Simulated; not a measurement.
# Charge state +1 of Be_Ga in GaN (F-43m), part 2 of 2

Aim: the structure, spin and electronic states of Be_Ga in GaN (F-43m) with charge +1. The model is a cell of 54 host atoms with 1 Ga taken out and 1 Be put in.

Plane-wave PAW DFT, r2SCAN; relaxation and single points of a defect supercell at fixed charge in a uniform background.

So far: Starting point; Relaxation, r2SCAN.

### Step 3. Single point on the relaxed structure

Level of this step: plane-wave PAW DFT, r2SCAN; single point of a charged defect supercell on the structure relaxed with r2SCAN; PAW set soft_1.

This run also reports how far each state near the gap is spread, and the spin density at the nuclei.

qp1_M2.point/input.yaml reads:

```yaml
crystal:
  checkpoint: "../qp1_M2.relax.run"
  host: checkpoint
total_charge: 1
basis:
  ecutwfc: 500
  xc_grid: 2
hamiltonian:
  xc: r2scan
  pseudopotentials: { kind: paw, paw: { folder: soft_1 } }
kpoints:
  mp_grid: { grid: [2, 2, 2], shift: [0.5, 0.5, 0.5] }
magnetization:
  spin_polarized: true
  initial_magnetization: 2
  spin_locking: { lock_magnetization: hard }
scf:
  occupations: { method: fixed }
  max_iter: 100
output:
  forces: true
  eigenvalues: true
  charged_corrections:
    epsilon: 6.0
    static_epsilon: 10.56
    defect_position: [0.333333, 0.666667, 0.666667]
  eigenstates: { localisation: true }
  populations: true
  efg: {}
  band_densities: [{ bands: [v1, v1] }, { bands: [c1, c1] }]
  write_density: true
  write_potential: true
  volumetric_format: npy
  elf: true
checkpoint:
  read: "../qp1_M2.relax.run"
  write: "../qp1_M2.point.run"
  compress: false
  write_wavefunctions: false
  write_every: 100000
```

The run is started by

```bash
$ dft run input.yaml --threads 4 --pin off --max-ram 15073MiB --backend cpu --events-out ev --progress --plain --runs-dir out
```

Numbers of over 12 decimals in the logs are rounded to 6 here.

Log:

```text
[...]
crystal.checkpoint: the structure is that of <dir>, a `relax` run, at its step 6: its result, under r2scan at a charge of 1 e; 54 atoms read, 0 with a starting moment; crystal.structure_sha256 for this input is
[...]
Crystal: 54 atoms, lattice volume = 614.353 Å³
Basis set: ecut = 500 eV, 15593 PW (Γ), exchange–correlation on 144×144×144 points (8 copies of the dense FFT grid, shifted against one another)
Bands: 292, of which v1, the nominal top of the filled ones, is band 237 counted from 1 (236 counted from 0)
Symmetry: 1 space group operations
[...]
k-points: 4 of 8 (time reversal used)
[...]
Stability of the state it starts from, as read at its close in the collinear treatment: not read, because the mixer in use, unlike msr1, does not test its closes by its own steps (another_mixer); its run was given moments
Starting moments: Σ|m| = 2 μB on 54 of 54 sites; this step starts from the density that it was given
[...]
SCF iter   1: F=—  HF=-109072.809106 eV  |F-HF|=—  |Δ(HF+E_count)|=         —  Δρ=6.97e-7 (↑6.70e-7 ↓6.97e-7)  dr2=7.13e-9  dr2_τ=5.37e-11  dr2_m=1.68e-11  M=2.000 μB ∫|m|=2.420 μB  β_m=1.20  ethr=4.77e-12  ⟨swp⟩=3.0  Hψ=5750  notcnv=0
[...]
SCF iter   2: F=-109072.809106 eV  HF=-109072.809106 eV  |F-HF|=1.32e-9  |Δ(HF+E_count)|=  8.88e-10  Δρ=5.11e-7 (↑5.08e-7 ↓5.11e-7)  dr2=4.11e-9  dr2_τ=2.78e-11  dr2_m=1.61e-12  M=2.000 μB ∫|m|=2.420 μB  ethr=1.50e-12  ⟨swp⟩=5.0  Hψ=8686  notcnv=0
SCF 1 converged in 2 iterations: F = -109072.809106 eV  dr2 = 4.11e-9
[...]
this state was not tested for a lower state beside it, because the mixer in use, unlike msr1, does not test its closes by its own steps (another_mixer; see scf.mixing.algorithm and scf.lower_state_search)
SCF converged after 2 iterations
Magnetization: 2.0000 μB (238.0000 up, 236.0000 down)
Absolute magnetization: 2.4215 μB (∫|ρ↑−ρ↓|, with the PAW one-centre terms)
[...]
Per-site moments (μB) at R_I (Å): [(0.00151894, 0.803074), (0.042451, 0.803694), (0.00157405, 0.802862), [... 51 left out ...]
Free energy (F): -109072.809106 eV
[...]
Internal energy: -109072.809106 eV  (E = F + TS)
E sigma→0 (E₀):  -109072.809106 eV
Fermi energy:    8.949014 (↑ 9.019208, ↓ 8.755235) eV
[...]
--- Forces (eV/Å), atoms counted from 1 ---
  atom   1  Ga     0.00116512     0.00018414     0.00025507
  atom   2  N     -0.00071230    -0.00076251     0.00005651
  [... 10 atoms left out ...]
  atom  13  Ga    -0.00084845    -0.00166757     0.00117640
  [... 4 atoms left out ...]
  atom  18  N      0.00064888     0.00210861     0.00122522
  [... 6 atoms left out ...]
  atom  25  Ga     0.00053734    -0.00043718    -0.00000165
  [... 3 atoms left out ...]
  atom  29  Ga    -0.00037814    -0.00012254    -0.00112728
  atom  30  N      0.00251172    -0.00168661     0.00304495
  atom  31  Ga    -0.00123352    -0.00265056     0.00006712
  [... 2 atoms left out ...]
  atom  34  N      0.00013642    -0.00064431     0.00158892
  atom  35  Be    -0.00417225    -0.00182294    -0.00684746
  atom  36  N      0.00386077     0.00522769     0.00486815
  [... 10 atoms left out ...]
  atom  47  Ga     0.00115385     0.00097279     0.00132656
  [... 7 atoms left out ...]
  max |Σ_I F_I| component: 1.77e-3 eV/Å
--- PAW observables at the nuclei: V_zz in 10²¹ V/m², potentials from the cell's mean, atoms counted from 1 ---
  [... 24 lines on atoms farther from the defect left out ...]
  atom  13  Ga V_zz =    -1.690893   η = 0.9715   by run symmetry: allowed
            electrostatic potential = -4134.878142 V   contact ρ = 191345.592848 e/Å³   contact ρ_s (e/Å³): all electrons -0.592887, valence -0.584643
  [... 8 lines on atoms farther from the defect left out ...]
  atom  18  N  V_zz =    -1.342810   η = 0.2018   by run symmetry: allowed
[...]
atom  25  Ga V_zz =    -1.700242   η = 0.9580   by run symmetry: allowed
[...]
atom  29  Ga V_zz =    +1.676314   η = 0.9553   by run symmetry: allowed
[...]
atom  30  N  V_zz =    -1.340425   η = 0.2023   by run symmetry: allowed
[...]
atom  31  Ga V_zz =    +1.740464   η = 0.9139   by run symmetry: allowed
[...]
atom  34  N  V_zz =    -1.347356   η = 0.2006   by run symmetry: allowed
[...]
atom  35  Be V_zz =    +0.026811   η = 0.1288   by run symmetry: allowed
[...]
atom  36  N  V_zz =    -0.993074   η = 0.0013   by run symmetry: allowed
[...]
atom  47  Ga V_zz =    -1.701671   η = 0.9560   by run symmetry: allowed
[...]
--- Charged-cell corrections in eV (Makov–Payne, q = +1.000 e, ε = 6.000 of the electrons, 10.560 with the ions) ---
[...]
E_corr1          = +0.407697  (monopole, q²α_M/2εL)
  F Makov-Payne    = n/a  (the rows are of the electrons' constant alone; dft place-levels tells what screens the charge)
[...]
--- Band table (eV; the first three rows and the last of 8) ---
[...]
[... further k-points left out ...]
--- Löwdin populations: 54 sites ---
  site symbol       q [e]    m [muB]
     0     Ga     12.1496    -0.0096
     1      N      5.7811     0.0562
  [... 10 atoms left out ...]
    12     Ga     12.1636    -0.0137
  [... 4 atoms left out ...]
    17      N      5.9196     0.1381
  [... 6 atoms left out ...]
    24     Ga     12.1636    -0.0137
  [... 3 atoms left out ...]
    28     Ga     12.1637    -0.0136
    29      N      5.9194     0.1382
    30     Ga     12.1636    -0.0144
  [... 2 atoms left out ...]
    33      N      5.9199     0.1378
    34     Be      0.4345    -0.0063
    35      N      5.9133     0.1494
  [... 10 atoms left out ...]
    46     Ga     12.1636    -0.0137
  [... 7 atoms left out ...]
  spilling = 0.002045 (of n_electrons = 474.000000)
--- Band densities, each state counted as filled ---
  window                                       electrons  max residual (eV)  cut levels
  bands: [v1, v1]                    1.000000 + 1.000000             5.8e-6           2
  bands: [c1, c1]                    1.000000 + 1.000000             4.8e-6           2
```

Run time: 1.8 min. Hardware: 4 threads of Arm Neoverse V2, shared host; peak memory 4.7 GiB; 6.5 min of CPU time.

From eigenstates.tsv, first k-point; energies on the run's zero. The participation number counts the atoms that a state is spread over, of 54; bands count from 0.

```csv
spin,band,energy (eV),occupation,participation,largest share on,share
down,230,8.470,1.00,31.7,N34,0.07
down,231,8.471,1.00,31.8,N30,0.07
down,232,8.471,1.00,29.0,N18,0.07
down,233,8.504,1.00,19.8,N36,0.15
down,234,8.709,1.00,36.1,N36,0.05
down,235,8.709,1.00,36.1,N36,0.05
down,236,9.167,0.00,33.4,N34,0.06
down,237,9.167,0.00,33.3,N30,0.06
down,238,12.080,0.00,53.1,N2,0.02
down,239,13.807,0.00,53.0,N24,0.02
down,240,13.859,0.00,50.2,Ga19,0.03
up,232,8.334,1.00,32.2,N30,0.06
up,233,8.339,1.00,30.1,N18,0.06
up,234,8.573,1.00,36.5,N36,0.04
up,235,8.573,1.00,36.5,N36,0.04
up,236,9.019,1.00,34.9,N34,0.05
up,237,9.019,1.00,34.8,N18,0.04
up,238,12.006,0.00,53.2,N2,0.02
up,239,13.745,0.00,53.0,N24,0.02
up,240,13.841,0.00,50.2,Ga19,0.03
up,241,13.841,0.00,50.2,Ga41,0.03
up,242,13.912,0.00,49.7,Ga37,0.03
```

Under r2SCAN at the first k-point of a 2×2×2 shifted mesh, the highest filled state is spin up, spread over 35 of 54 atoms, and the lowest empty one, 0.15 eV above it, is spin down, spread over 33 of 54 atoms.

Löwdin populations of the atoms near the centre, and their excess over far atoms of the same element, which can also hold differences between inequivalent host sites (the log counts sites from 0):

```csv
atom,distance from the centre (Å),electrons,excess
Be35,0.01,0.434,-
N30,1.84,5.919,0.144
N18,1.84,5.920,0.144
N36,1.84,5.913,0.138
N34,1.84,5.920,0.144
Ga25,3.13,12.164,0.013
Ga31,3.14,12.164,0.013
Ga13,3.14,12.164,0.013
```

The largest moments in the atoms' spheres: N36 0.11, N30 0.10, N18 0.10, N34 0.10, N24 0.07, N54 0.07 μB.

Isotropic hyperfine couplings from the contact spin densities (Fermi contact term with core polarisation, no dipolar part), the largest:

```csv
atom,isotope,distance from the centre (Å),contact spin density (e/Å³),A (MHz)
Ga23,69Ga,3.14,-0.632,-50.3
Ga53,69Ga,3.14,-0.631,-50.3
Ga31,69Ga,3.14,-0.631,-50.3
Ga29,69Ga,3.14,-0.599,-47.7
Ga17,69Ga,3.14,-0.598,-47.7
Ga33,69Ga,3.14,-0.598,-47.6
Ga5,69Ga,3.14,-0.594,-47.3
Ga47,69Ga,3.14,-0.594,-47.3
Ga25,69Ga,3.13,-0.593,-47.3
Ga21,69Ga,3.14,-0.593,-47.3
```

Spin density in the ac plane at fractional y = 0.667, through the centre, with atoms of Ga and Be within 0.45 Å of it.

Ten even steps from '_' (-0.18 × 1e-2 e/Å³) to '@' (3.24 × 1e-2 e/Å³), each cell a mean:
```
++--____________::**::____________..==::____________..
______________________________________________________
______________________________________________________
..::----..________..----::..________....::....________
..--**##++::______::++##**--..______..::====::..______
__::++@@%%==..____..++@@@@++::________::==++==..______
..__::==**==::______::++##==::____::____::----..____..
%%::__..::::..________..::::..____**##..__......____==
==--______________________________::++::____________..
____________________..________________________________
__________________..::::..____________________________
....::..__________::++**==..________....::..__________
..::----::________..++@@%%==..______..::----::..______
__..------..________::++##++::________..------..______
____..::::..____::..__::----::____::____..::::..____..
**..__....______++%%..__......____**##..____....____==
==::____________..==::____________..==::____________..
______________________________________________________
______________________________________________________
....::....________..::::::..________..::::::..________
..::----::________..--====::..______..::====::..______
__..----::..________::==++--..________..--==--..______
____..::::..____..____::--::..____..____..::::..____..
##..____..______++##..__....______==**..____....____==
```
Columns run along a (9.5 Å), rows up along c (9.5 Å). Atoms in or near the plane, at fractional coordinates: Ga at (0.00, 0.99), Ga at (0.00, 0.33), Ga at (0.00, 0.67), Ga at (0.33, 0.99), Ga at (0.33, 0.34), Be at (0.33, 0.67), Ga at (0.67, 0.00), Ga at (0.66, 0.34), Ga at (0.66, 0.67).

Valence density in the ac plane at fractional y = 0.667, through the centre, with atoms of Ga and Be within 0.45 Å of it. It is the smooth field of the valence electrons, not physical close to the nuclei.

Ten steps, logarithmic in the rise over the least value, from '_' (0 e/Å³) to '@' (37 e/Å³), each cell a mean:
```
@@##--..______::**@@##--..______::**%%##--..______::**
====::..________::====::..________..--==::..________..
........__________........__________........__________
....::....________..::::..__________....::....________
....::::::..______..::::::....______..::::::....______
....::--::::..____..::::--::....::::....::::::......::
++::::::::::..______..::::::..::==**++::..::::..::==**
@@##::........________..........++@@@@++::........==%%
%%##--..________________________::**%%**--________..++
--==::..__________________________..----::__________..
........__________......____________........__________
....::....________..::::::..________....::....________
..::::::....______..::----::..______..::::::....______
....::::::....::::....::::::....::::....::::::....::::
++::..::::..::==##**::..::::..::++##++::..::::..::==**
@@**::........==%%@@**::........++@@@@**::........==@@
%%##--..______::++%%##--..______::**%%**--________::**
--==::..________..----::..________..----::__________..
........__________........__________........__________
....::....________....::....________....::....________
..::::::....______..::::::....______..::::::....______
....::::::............::::::....::::....::::::........
++::..::::..::==**==::..::::..::==**++::..::::....--**
@@**::........++@@@@**::........==@@@@**::........==%%
```
Columns run along a (9.5 Å), rows up along c (9.5 Å). Atoms in or near the plane, at fractional coordinates: Ga at (0.00, 0.99), Ga at (0.00, 0.33), Ga at (0.00, 0.67), Ga at (0.33, 0.99), Ga at (0.33, 0.34), Be at (0.33, 0.67), Ga at (0.67, 0.00), Ga at (0.66, 0.34), Ga at (0.66, 0.67).

ELF in the ac plane at fractional y = 0.667, through the centre, with atoms of Ga and Be within 0.45 Å of it. It is the smooth field of the valence electrons, not physical close to the nuclei.

Values, 13 rows by 16 columns, each cell a mean:
```
0.06 0.15 0.19 0.16 0.16 0.07 0.11 0.20 0.19 0.16 0.11 0.07 0.19 0.19 0.16 0.15
0.38 0.45 0.36 0.10 0.13 0.38 0.45 0.37 0.14 0.08 0.28 0.45 0.44 0.24 0.07 0.18
0.51 0.78 0.78 0.54 0.16 0.59 0.80 0.76 0.48 0.18 0.28 0.69 0.78 0.67 0.23 0.20
0.14 0.53 0.78 0.81 0.28 0.22 0.75 0.79 0.61 0.17 0.08 0.27 0.67 0.73 0.30 0.09
0.04 0.16 0.34 0.42 0.18 0.03 0.15 0.39 0.36 0.18 0.07 0.06 0.23 0.34 0.22 0.11
0.27 0.28 0.20 0.07 0.12 0.51 0.66 0.38 0.09 0.09 0.22 0.27 0.28 0.14 0.06 0.18
0.61 0.76 0.65 0.26 0.16 0.53 0.81 0.78 0.45 0.14 0.31 0.70 0.75 0.55 0.17 0.20
0.29 0.69 0.78 0.45 0.15 0.18 0.56 0.76 0.61 0.19 0.14 0.42 0.75 0.75 0.29 0.14
0.06 0.23 0.48 0.37 0.12 0.04 0.13 0.38 0.41 0.17 0.04 0.08 0.33 0.50 0.26 0.06
0.14 0.19 0.16 0.09 0.15 0.16 0.17 0.19 0.11 0.13 0.17 0.15 0.20 0.12 0.10 0.17
0.55 0.65 0.50 0.16 0.12 0.46 0.66 0.59 0.27 0.10 0.32 0.62 0.65 0.40 0.10 0.20
0.44 0.76 0.77 0.43 0.18 0.31 0.71 0.78 0.60 0.20 0.22 0.58 0.78 0.74 0.28 0.18
0.09 0.37 0.64 0.42 0.10 0.06 0.25 0.60 0.56 0.17 0.06 0.14 0.49 0.65 0.29 0.06
```
Columns run along a (9.5 Å), rows up along c (9.5 Å). Atoms in or near the plane, at fractional coordinates: Ga at (0.00, 0.99), Ga at (0.00, 0.33), Ga at (0.00, 0.67), Ga at (0.33, 0.99), Ga at (0.33, 0.34), Be at (0.33, 0.67), Ga at (0.67, 0.00), Ga at (0.66, 0.34), Ga at (0.66, 0.67).

From the caveats of place-levels on the r2SCAN run of this state at a 2×2×2 shifted mesh, each cut to its opening words:

- charge +1 (2 μB): it parts from the run at its places by a charge that spreads by about 2.6 Å along one vector (1.3 Å or more is wide), by its potential at epsilon 6, taken for [...]
- charge +1 (2 μB): flagged: stability check not made

### Step 4. Outcome

* charge: +1
* total moment: 2.00 μB, locked in the input
* energy over the lowest state of this charge, uncorrected: 0.03 eV
* energy gained in the first finished relaxation of this state as set up: 1.77 eV, from the randomly displaced start
* largest displacement from the ideal sites: 0.11 Å
* neighbours of Be35: N 1.83, N 1.84, N 1.84, N 1.85, Ga 3.13, Ga 3.13, Ga 3.13, Ga 3.14, Ga 3.14, Ga 3.14, Ga 3.14, Ga 3.14, Ga 3.14, Ga 3.14 Å
* move of Be35 off its site: 0.01 Å
* highest filled state at the first k-point: spin up, spread over 35 of 54 atoms
* lowest empty state at the first k-point: 0.15 eV above it, spin down, spread over 33 of 54 atoms
* largest moment in an atom's sphere: 0.11 μB on N36; 3 others come within a tenth of that

At charge +1 the cell relaxes by 1.77 eV from its start (a figure that depends in part on that start) in its first finished relaxation; after the last one (r2SCAN) atoms stand up to 0.11 Å from the ideal sites; at the first k-point the highest filled state is spread over 35 of 54 atoms and the lowest empty one lies 0.15 eV above it. place-levels (r2SCAN) holds charge +1 at 0 μB (lowest) and 2 μB (0.04 eV over the lowest), and puts (+1/0) at 0.00 eV (with band filling) above the valence top, with a gap of 2.17 eV. Another run of this charge, with another spin or start, lies 0.03 eV lower under r2SCAN at a 2×2×2 shifted mesh, a margin that sampling or further relaxation can turn. The energy fell by 1.769 eV from the randomly displaced start; against the sites as typed, N34 ends farthest off, by 0.11 Å, once the mean shift is taken out. Under r2SCAN the spin or a carrier reads as spread out; as far as it is, those hyperfine couplings shrink as the cell grows and aren't those of a centre alone. Keep in mind: r2SCAN makes the gap too small and tends to spread out bound carriers.

[Logs are printed without paths, hosts, clocks, repeated set-up lines and the standing remarks that a program may print on its own settings, such as how far it seeks lower states.]

[Hosts, paths, dates, database ids (printed as entryN), source tags and the programs' standing remarks are cut or masked in the printed files.]

[A defect's name tells the site on which it was built; relaxed atoms can leave that site.]

[For some hosts the program warned that the k-mesh of the response run may be too coarse for force constants and the static dielectric constant; such warnings are not shown here.]
